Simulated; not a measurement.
# Charge state +1 of Ge_Al in AlH3 (Fd-3m)

How does the lattice of AlH3 (Fd-3m) respond to Ge_Al at charge +1, and which states lie at the filling edge? The model is a cell of 128 host atoms with 1 Al taken out and 1 Ge put in.

Program: an electronic-structure code. Level of theory: plane-wave PAW DFT, LDA; relaxation and single points of a defect supercell at fixed charge in a uniform background. Results are calculated unless marked as measured.

## (1) The starting structure

The cell holds 128 atoms: 31 Al, 96 H and 1 Ge. Cell: a = 12.656 Å, b = 12.656 Å, c = 12.656 Å, α = 60.0°, β = 60.0°, γ = 60.0°. It derives from AlH3 (space group Fd-3m). Nearest the centre at fractional (0.562, 0.312, 0.312): Ge65 at 0.00 Å, H74 at 1.71 Å, H16 at 1.71 Å, H71 at 1.71 Å, H13 at 1.71 Å, H69 at 1.71 Å, H11 at 1.71 Å, Al68 at 3.16 Å. The cell carries charge +1.

Screening for the image-charge correction: ε∞ = 3.71, ε0 = 7.72, computed on the host (DFPT, LDA).

The cell's shortest repeat is 12.7 Å.

## (2) Geometry, LDA

Each atom starts 0.03 Å or so off its site in a random direction: a symmetric start keeps its symmetry, and would miss off-centre moves and Jahn–Teller distortions. Forces are taken at the zone centre alone. The cell holds 1 electron fewer than the neutral one, with a uniform background that keeps it neutral on the whole.

The input, qp1.relax/input.yaml:

```yaml
crystal:
  lattice:
    - [0.0, 8.94912975, 8.94912975]
    - [8.94912975, 0.0, 8.94912975]
    - [8.94912975, 8.94912975, 0.0]
  atoms:
    - { symbol: Al, position: [0.0625, 0.3125, 0.3125] }
    - { symbol: Al, position: [0.3125, 0.0625, 0.3125] }
[... 1 atom line left out ...]
    - { symbol: Al, position: [0.3125, 0.3125, 0.3125] }
[... 1 atom line left out ...]
    - { symbol: H, position: [0.34873169, 0.34873169, 0.15126831] }
[... 1 atom line left out ...]
    - { symbol: H, position: [0.34873169, 0.15126831, 0.34873169] }
[... 1 atom line left out ...]
    - { symbol: H, position: [0.15126831, 0.34873169, 0.34873169] }
    - { symbol: H, position: [0.47373169, 0.47373169, 0.27626831] }
    - { symbol: H, position: [0.27626831, 0.27626831, 0.47373169] }
    - { symbol: H, position: [0.47373169, 0.27626831, 0.47373169] }
    - { symbol: H, position: [0.27626831, 0.47373169, 0.27626831] }
    - { symbol: H, position: [0.27626831, 0.47373169, 0.47373169] }
    - { symbol: H, position: [0.47373169, 0.27626831, 0.27626831] }
[... 2 atom lines left out ...]
    - { symbol: Al, position: [0.3125, 0.3125, 0.5625] }
[... 2 atom lines left out ...]
    - { symbol: H, position: [0.34873169, 0.34873169, 0.65126831] }
    - { symbol: H, position: [0.15126831, 0.34873169, 0.65126831] }
[... 1 atom line left out ...]
    - { symbol: H, position: [0.34873169, 0.15126831, 0.65126831] }
[... 3 atom lines left out ...]
    - { symbol: H, position: [0.47373169, 0.27626831, 0.97373169] }
[... 2 atom lines left out ...]
    - { symbol: H, position: [0.47373169, 0.27626831, 0.77626831] }
[... 1 atom line left out ...]
    - { symbol: Al, position: [0.3125, 0.5625, 0.3125] }
[... 2 atom lines left out ...]
    - { symbol: H, position: [0.15126831, 0.65126831, 0.34873169] }
[... 2 atom lines left out ...]
    - { symbol: H, position: [0.34873169, 0.65126831, 0.34873169] }
    - { symbol: H, position: [0.34873169, 0.65126831, 0.15126831] }
[... 1 atom line left out ...]
    - { symbol: H, position: [0.47373169, 0.97373169, 0.27626831] }
[... 15 atom lines left out ...]
    - { symbol: H, position: [0.47373169, 0.97373169, 0.77626831] }
[... 1 atom line left out ...]
    - { symbol: H, position: [0.47373169, 0.77626831, 0.97373169] }
[... 3 atom lines left out ...]
    - { symbol: Ge, position: [0.5625, 0.3125, 0.3125] }
    - { symbol: Al, position: [0.8125, 0.0625, 0.3125] }
    - { symbol: Al, position: [0.8125, 0.3125, 0.0625] }
    - { symbol: Al, position: [0.8125, 0.3125, 0.3125] }
    - { symbol: H, position: [0.65126831, 0.15126831, 0.34873169] }
    - { symbol: H, position: [0.84873169, 0.34873169, 0.15126831] }
    - { symbol: H, position: [0.65126831, 0.34873169, 0.15126831] }
    - { symbol: H, position: [0.84873169, 0.15126831, 0.34873169] }
    - { symbol: H, position: [0.84873169, 0.15126831, 0.15126831] }
    - { symbol: H, position: [0.65126831, 0.34873169, 0.34873169] }
[... 1 atom line left out ...]
    - { symbol: H, position: [0.77626831, 0.27626831, 0.47373169] }
[... 1 atom line left out ...]
    - { symbol: H, position: [0.77626831, 0.47373169, 0.27626831] }
[... 1 atom line left out ...]
    - { symbol: H, position: [0.97373169, 0.27626831, 0.27626831] }
[... 9 atom lines left out ...]
    - { symbol: H, position: [0.65126831, 0.34873169, 0.84873169] }
[... 1 atom line left out ...]
    - { symbol: H, position: [0.77626831, 0.27626831, 0.97373169] }
    - { symbol: H, position: [0.97373169, 0.27626831, 0.97373169] }
[... 1 atom line left out ...]
    - { symbol: H, position: [0.77626831, 0.47373169, 0.97373169] }
[... 5 atom lines left out ...]
    - { symbol: H, position: [0.65126831, 0.65126831, 0.34873169] }
[... 4 atom lines left out ...]
    - { symbol: H, position: [0.65126831, 0.84873169, 0.34873169] }
    - { symbol: H, position: [0.97373169, 0.97373169, 0.27626831] }
[... 2 atom lines left out ...]
    - { symbol: H, position: [0.77626831, 0.97373169, 0.27626831] }
    - { symbol: H, position: [0.77626831, 0.97373169, 0.47373169] }
[... 16 atom lines left out ...]
    - { symbol: H, position: [0.97373169, 0.77626831, 0.77626831] }
  host:
    repeats: [2, 2, 2]
    atoms:
      - { symbol: Al, position: [0.125, 0.625, 0.625] }
      - { symbol: Al, position: [0.625, 0.125, 0.625] }
      # ... 14 more atoms of the perfect host
total_charge: 1
basis:
  ecutwfc: 420
  xc_grid: 2
hamiltonian:
  xc: lda
kpoints:
  mp_grid: { grid: [1, 1, 1] }
scf:
  occupations: { method: fixed }
  max_iter: 60
output:
  forces: true
  charged_corrections:
    epsilon: 3.71
    static_epsilon: 7.72
    defect_position: [0.5625, 0.3125, 0.3125]
relax:
  f_tol: 0.02
  max_steps: 80
  random_displacement: { amplitude: 0.03, seed: 2022 }
checkpoint:
  write: "../qp1.relax.run"
  compress: false
  write_wavefunctions: true
  write_every: 100000
```

Command:

```bash
dft run input.yaml --threads 2 --pin off --max-ram 3768MiB --backend cpu --events-out ev --progress --plain --runs-dir out
```

Numbers of over 12 decimals in the logs are rounded to 6 here.

Log:

```text
[... repeated set-up lines and file paths are left out, and long positions are rounded to six places ...]
Engine: dft, aarch64-unknown-linux-gnu
Pseudopotentials: kind: paw
Pseudopotential: Al, paw, valence charge 3, recommended cutoff 420 eV (normal), Al.paw
Pseudopotential: H, paw, valence charge 1, recommended cutoff 420 eV (normal), H.paw
Pseudopotential: Ge, paw, valence charge 14, recommended cutoff 420 eV (normal), Ge.paw
Functional definition: SPW92
  exchange = slater_x
  correlation = pw_c
Crystal: 128 atoms, lattice volume = 1433.417 Å³
Basis set: ecut = 420 eV, 27941 PW (Γ), exchange–correlation on 180×180×180 points (8 copies of the dense FFT grid, shifted against one another)
Bands: 229, of which v1, the nominal top of the filled ones, is band 101 counted from 1 (100 counted from 0)
Symmetry: 1 space group operations
k-points: 1
Non-local potential: Al, projectors of the file, l = 0: 2, l = 1: 2, l = 2: 1
Non-local potential: H, projectors of the file, l = 0: 2, l = 1: 1
Non-local potential: Ge, projectors of the file, l = 0: 2, l = 1: 2, l = 2: 3, l = 3: 1
PAW form: soft (Blöchl's): semilocal exchange-correlation on the pseudo side does not see the compensation charge
PAW frozen core: Al, regenerated for the run's functional, and the local potential with it (the file was generated under x = pbe(κ = 0.804, μ = 0.219515), c = pbe(β = 0.066725))
PAW frozen core: Ge, regenerated for the run's functional, and the local potential with it (the file was generated under x = pbe(κ = 0.804, μ = 0.219515), c = pbe(β = 0.066725))
PAW one-centre angular grid: Al, 110 points (default); XC on 64 Gauss nodes
PAW one-centre angular grid: H, 110 points (default); XC on 64 Gauss nodes
PAW one-centre angular grid: Ge, 590 points (default); XC on 64 Gauss nodes
Initial density: superposition of atomic densities (neutral atoms scaled as one to the charged cell's electrons: chi_scale 0, normalization atom), corrected by the library's trained network
Initial wavefunctions: pseudopotential atomic-orbital guess
Functional: x = slater, c = lda
SCF iter   1: F=—  HF=-21613.043829 eV  |F-HF|=—  |Δ(HF+E_count)|=         —  Δρ=1.20e-2  dr2=1.71e0  ethr=1.77e-3  ⟨swp⟩=5.0  Hψ=739  notcnv=0  defer=122
preconditioner: auto → Resta (q_TF=auto, 1.968 Å⁻¹)  ε∞=2.6  [insulator: Δε(μ)=1.333 eV  Ē_g=10.900 eV  n_scr=168 (ndim 8)  ℏωp=13.6 eV  f_vac=0.154  ε∞_Penn≈2.6  vacuum switching on, ρ_ref=8.6e-3 e/Å³]
SCF iter   2: F=—  HF=-21612.508329 eV  |F-HF|=—  |Δ(HF+E_count)|=   5.35e-1  Δρ=5.01e-3  dr2=2.93e-1  ethr=8.46e-4  ⟨swp⟩=2.0  Hψ=240  notcnv=0  defer=123
SCF iter   3: F=—  HF=-21612.418160 eV  |F-HF|=—  |Δ(HF+E_count)|=   9.02e-2  Δρ=6.37e-4  dr2=6.76e-3  ethr=1.45e-4  ⟨swp⟩=2.0  Hψ=210  notcnv=0  defer=126
SCF iter   4: F=—  HF=-21612.416869 eV  |F-HF|=—  |Δ(HF+E_count)|=   1.29e-3  Δρ=2.35e-4  dr2=1.32e-3  ethr=3.35e-6  ⟨swp⟩=2.0  Hψ=332  notcnv=0  defer=126
SCF iter   5: F=—  HF=-21612.416956 eV  |F-HF|=—  |Δ(HF+E_count)|=   8.76e-5  Δρ=9.39e-5  dr2=2.21e-4  ethr=6.54e-7  ⟨swp⟩=2.0  Hψ=209  notcnv=0  defer=126
SCF iter   6: F=-21612.417005 eV  HF=-21612.416998 eV  |F-HF|=6.64e-6  |Δ(HF+E_count)|=   4.20e-5  Δρ=2.07e-5  dr2=9.76e-6  ethr=4.95e-9  ⟨swp⟩=3.0  Hψ=537  notcnv=0
SCF 1 converged in 6 iterations: F = -21612.417005 eV  dr2 = 9.76e-6
  greatest PAW one-centre occupation: 0.999 electrons in one spin orbital (limit 2), on the Ge atom at site 64 (counted from 0), in its partial waves of l = 2
relax step   1: F+E_penalty+E_count = -21612.41700506 eV  Δ(F+E_penalty+E_count) = +0.000e0 eV  max|allowed force component| = 1.186e0 eV/Å  Δτ_max = 0.0000 Å  (6 SCF iters, dr2 threshold 1.00e-5 eV, accepted)
[... the SCF cycles and remarks between the steps are left out from here to the last step ...]
relax step   2: F+E_penalty+E_count = -21613.13689695 eV  Δ(F+E_penalty+E_count) = -7.199e-1 eV  max|allowed force component| = 2.750e-1 eV/Å  Δτ_max = 0.0887 Å  (5 SCF iters, dr2 threshold 8.80e-5 eV, accepted)
relax step   3: F+E_penalty+E_count = -21613.20382445 eV  Δ(F+E_penalty+E_count) = -6.693e-2 eV  max|allowed force component| = 8.778e-2 eV/Å  Δτ_max = 0.0689 Å  (6 SCF iters, dr2 threshold 4.73e-6 eV, accepted)
relax step   4: F+E_penalty+E_count = -21613.21716556 eV  Δ(F+E_penalty+E_count) = -1.334e-2 eV  max|allowed force component| = 1.390e-2 eV/Å  Δτ_max = 0.0272 Å  (6 SCF iters, dr2 threshold 4.82e-7 eV, accepted)
iter 1 solved again at ethr=3.97e-11 eV; its pass at ethr=3.10e-3 eV (dr2=8.01e-8 eV) is discarded
SCF iter   1: F=—  HF=-21613.217166 eV  |F-HF|=—  |Δ(HF+E_count)|=         —  Δρ=1.55e-6  dr2=8.01e-8  ethr=3.97e-11  ⟨swp⟩=1.0  Hψ=526  notcnv=0  defer=121
SCF iter   2: F=-21613.217166 eV  HF=-21613.217166 eV  |F-HF|=3.32e-8  |Δ(HF+E_count)|=   3.51e-8  Δρ=9.12e-7  dr2=2.97e-8  ethr=3.96e-11  ⟨swp⟩=3.0  Hψ=435  notcnv=0
SCF 5 converged in 2 iterations: F = -21613.217166 eV  dr2 = 2.97e-8
relax step   5: F+E_penalty+E_count = -21613.21716557 eV  Δ(F+E_penalty+E_count) = -1.079e-8 eV  max|allowed force component| = 1.391e-2 eV/Å  Δτ_max = 0.0000 Å  (2 SCF iters, accepted)
NSCF: frozen V_eff on 1 k-points
the band table was solved once a step of the walk had ended and its energy, with any forces and stress, was formed, with the checks that follow a solve (1471 applications of the Hamiltonian). They found nothing against the state; [...]
SCF converged after 2 iterations
Free energy (F): -21613.217166 eV
Harris-Foulkes:  -21613.217166 eV  (|F-HF|=3.32e-8)
Internal energy: -21613.217166 eV  (E = F + TS)
E sigma→0 (E₀):  -21613.217166 eV
Fermi energy:    -0.008790 eV
--- Per-component energies (eV) ---
  E_band       = -1025.136005
  E_kinetic    = 2173.484770
  E_local      = -7054.790497  (includes V_loc(G=0)·N_el)
  E_nonlocal   = 883.238581
  E_hartree    = 2777.566712
  E_xc         = -2137.883430
  E_vxc        = -2075.591669  (∫ρ·V_xc dr)
  E_paw        = -15733.190344  (= ΣΔE_a)
  E_vpaw       = -506.492472  (= ΣTr[D̂ρ^β])
  E_aug_tail   = -0.119374  (compensation charges beyond the density's cutoff)
  E_ewald      = -2525.159122
  E_core_change = 3.635539  (= ΣΔE_core)
  E_smearing   = -0.000000  (= −TS)
  E_closure    = 0.000000  (closes the sum)
  E_deformation_potential = 7.684645  (in the stress; not in F)
  Σ components = -21613.217166   (vs F -21613.217166, Δ=0.00e0)
--- Forces (eV/Å), atoms counted from 1 ---
  atom   1  Al    -0.00038076    -0.00177648     0.00354773
  atom   2  Al    -0.01058501     0.00506918    -0.00540937
  [... 1 atom left out ...]
  atom   4  Al    -0.00085831     0.00426584     0.00461069
  [... 6 atoms left out ...]
  atom  11  H     -0.00183941     0.00109324    -0.00370299
  [... 1 atom left out ...]
  atom  13  H     -0.00080150    -0.00221621     0.00024283
  [... 2 atoms left out ...]
  atom  16  H      0.00302170     0.00034557     0.00031075
  [... 48 atoms left out ...]
  atom  65  Ge    -0.00041792    -0.00013182    -0.00120116
  [... 1 atom left out ...]
  atom  67  Al     0.00588612     0.00228528    -0.00480877
  atom  68  Al    -0.00095799    -0.00303722    -0.00228433
  atom  69  H      0.00195980    -0.00442584     0.00159848
  [... 1 atom left out ...]
  atom  71  H      0.00116909     0.00338382    -0.00161409
  [... 2 atoms left out ...]
  atom  74  H     -0.00233364    -0.00177418     0.00080737
  [... 54 atoms left out ...]
  max |Σ_I F_I| component: 2.16e-5 eV/Å
--- Charged-cell corrections in eV (Makov–Payne, q = +1.000 e, ε = 7.720) ---
  F (periodic)     = -21613.217166  (uncorrected; the corrections below are reported, never added to it)
  E_corr1          = +0.238902  (monopole, q²α_M/2εL)
  F Makov-Payne    = -21612.978263  (F + E_corr1; no measured alignment; for a localised charge, not one spread in a band: unchecked)
  no potential alignment in this run, which stands beside a crystal: run the host's input off dft write-host-input, and read the two finished runs by dft place-levels (neither reads a slab, a wire or a sheet, whose cell leaves a vacuum)
--- Band table (eV) ---
  k-point 0: bands = ["-24.5124", "-24.5122", "-24.4407", "-24.4292", [... 221 left out ...] "10.5728", "10.5734", "10.6460", "10.6893"]
--- Relaxed structure (5 steps of the walk, 5 accepted, 0 SCFs on fresh bases) ---
  F+E_penalty+E_count = -21613.21716557 eV   max|allowed force component| = 1.391e-2 eV/Å
  atoms:
    - { symbol: Al, position: [0.062201, 0.312653, 0.312675] }
    - { symbol: Al, position: [0.312637, 0.061958, 0.312847] }
    [... 1 atom left out ...]
    - { symbol: Al, position: [0.305895, 0.313544, 0.313366] }
    [... 6 atoms left out ...]
    - { symbol: H, position: [0.474263, 0.468779, 0.278554] }
    [... 1 atom left out ...]
    - { symbol: H, position: [0.474172, 0.278821, 0.468495] }
    [... 2 atoms left out ...]
    - { symbol: H, position: [0.474128, 0.278830, 0.278614] }
    [... 48 atoms left out ...]
    - { symbol: Ge, position: [0.562360, 0.312689, 0.312494] }
    [... 1 atom left out ...]
    - { symbol: Al, position: [0.818710, 0.312006, 0.057650] }
    - { symbol: Al, position: [0.818512, 0.311927, 0.311936] }
    - { symbol: H, position: [0.650636, 0.156650, 0.346443] }
    [... 1 atom left out ...]
    - { symbol: H, position: [0.650598, 0.346595, 0.156494] }
    [... 2 atoms left out ...]
    - { symbol: H, position: [0.650514, 0.346501, 0.346554] }
    [... 54 atoms left out ...]
```

It took 54 s on 2 threads of Arm Neoverse V2, shared host; peak memory 1.3 GiB; 1.8 min of CPU time.

Step by step:

```csv
step,energy less that of the first step (eV),largest force component (eV/Å)
1,0.0000,1.1863
2,-0.7199,0.2750
3,-0.7868,0.0878
4,-0.8002,0.0139
5,-0.8002,0.0139
```

The atoms that moved most (Å, from the sites as typed, ahead of the random displacement, the mean shift of all atoms taken out):

```csv
atom,dx,dy,dz,length
Al67,-0.051,0.013,0.051,0.073
Al66,-0.051,0.050,0.013,0.073
Al4,0.014,-0.050,-0.050,0.072
Al19,0.050,-0.013,-0.048,0.071
Al68,-0.013,0.050,0.048,0.071
Al34,0.049,-0.049,-0.011,0.070
H23,0.011,-0.062,-0.009,0.064
H10,0.061,-0.011,-0.012,0.063
```

The largest force component ends at 0.0139 eV/Å, within the tolerance of 0.02 eV/Å. The energy fell by 0.80 eV, counted from the randomly displaced start.

Neighbours of Ge65 at the end:

```csv
atom,distance (Å)
H16,1.660
H13,1.660
H71,1.660
H74,1.660
H69,1.661
H11,1.661
H15,3.232
H70,3.233
Al68,3.234
H14,3.234
Al34,3.234
H12,3.234
Al66,3.234
Al19,3.235
Al67,3.235
Al4,3.235
```

[end of part 1 of 2]

[Logs are printed without paths, hosts, clocks, repeated set-up lines and the standing remarks that a program may print on its own settings, such as how far it seeks lower states.]

[Hosts, paths, dates, database ids (printed as entryN), source tags and the programs' standing remarks are cut or masked in the printed files.]

[A defect's name tells the site on which it was built; relaxed atoms can leave that site.]

[For some hosts the program warned that the k-mesh of the response run may be too coarse for force constants and the static dielectric constant; such warnings are not shown here.]
